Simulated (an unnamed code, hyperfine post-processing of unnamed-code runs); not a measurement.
# Reading the 23Na spectrum of Na2MgFeF7

Calculated values: DFT, PBEsol+U, plane-wave PAW, default files (PAW set soft_2), collinear spin, scalar-relativistic (unnamed code), contact and point-dipole shifts scaled to 330 K with Θ = 0 K (a pure Curie law); spin-only moments, above the ordering temperature.

```xyz
22
Lattice="-3.6398 5.2205 3.7632 3.6398 -5.2205 3.7632 3.6398 5.2205 -3.7632" Properties=species:S:1:pos:R:3 pbc="T T T"
Fe    3.6398    0.0000    0.0000
Fe    0.0000    0.0000    3.7632
Mg    1.8199    2.6103    1.8816
Mg   -1.8199    2.6103    1.8816
Na    1.8199    2.6103   -1.8816
Na    1.8199   -2.6103    1.8816
Na    0.0000    5.2205    0.0000
Na    0.0000    0.0000    0.0000
F     0.0000    2.6103    1.1868
F     0.0000    6.1794    2.0397
F     3.6398    4.2617   -1.7235
F     3.6398    2.6103    2.5763
F     2.2055    4.0110    0.5095
F     5.0741    1.2096    0.5095
F     2.2055    1.2096    0.5095
F     1.4343   -1.2096    4.2727
F     2.2055    6.4301   -0.5095
F     1.4343    4.0110    3.2537
F    -1.4343    4.0110    3.2537
F     1.4343    1.2096    3.2537
F     3.6398   -0.9589    1.7235
F     0.0000    0.9589    5.4866
```

23Na MAS at 7.05 T (79.4 MHz), 40 kHz, 330 K; contact and dipolar shift alone, no orbital or quadrupolar part; lines under 1.5 % of the strongest are left out. NMR lines, with heights relative to the strongest:

```csv
position (ppm),intensity
-567.0,5.7
-426.3,5.7
-63.5,29
77.2,29
440.0,36
580.7,38
943.5,100
1084.2,99
1446.9,89
1587.7,87
1950.4,12
2091.2,13
2453.9,1.6
2594.7,1.9
```

**Question.** Which lines are isotropic ones rather than spinning sidebands, and which Na atoms give them?

Sidebands are spaced by 503 ppm (the spinning rate over the resonance of 79.4 MHz). An isotropic line need not be the tallest: it is the area-weighted centre of its own family of sidebands, and the one that stays put when the rate is changed. Isotropic shifts: 943 ppm for atom 5 and the 1 atom equivalent to it (4 Fe through links of 101° (4) and 112° (4)), reduced anisotropy -1336 ppm; 1084 ppm for atom 7 and the 1 atom equivalent to it (4 Fe through links of 107° (4) and 126° (2)), reduced anisotropy -1331 ppm. The families' total areas stand as 1:1; where areas are equal the match rests on the calculation.

Measured cost: 76 s on 4 threads of Arm Neoverse V1, shared host (unnamed code, SCF and fields at the nuclei, PBEsol+U, spin-polarised, Na2MgFeF7, 22 atoms, k-mesh 5×5×5, cutoff 420 eV).

[Logs are printed without paths, hosts, clocks, repeated set-up lines and the standing remarks that a program may print on its own settings, such as how far it seeks lower states.]

[Hosts, paths, dates, database ids (printed as entryN), source tags and the programs' standing remarks are cut or masked in the printed files.]
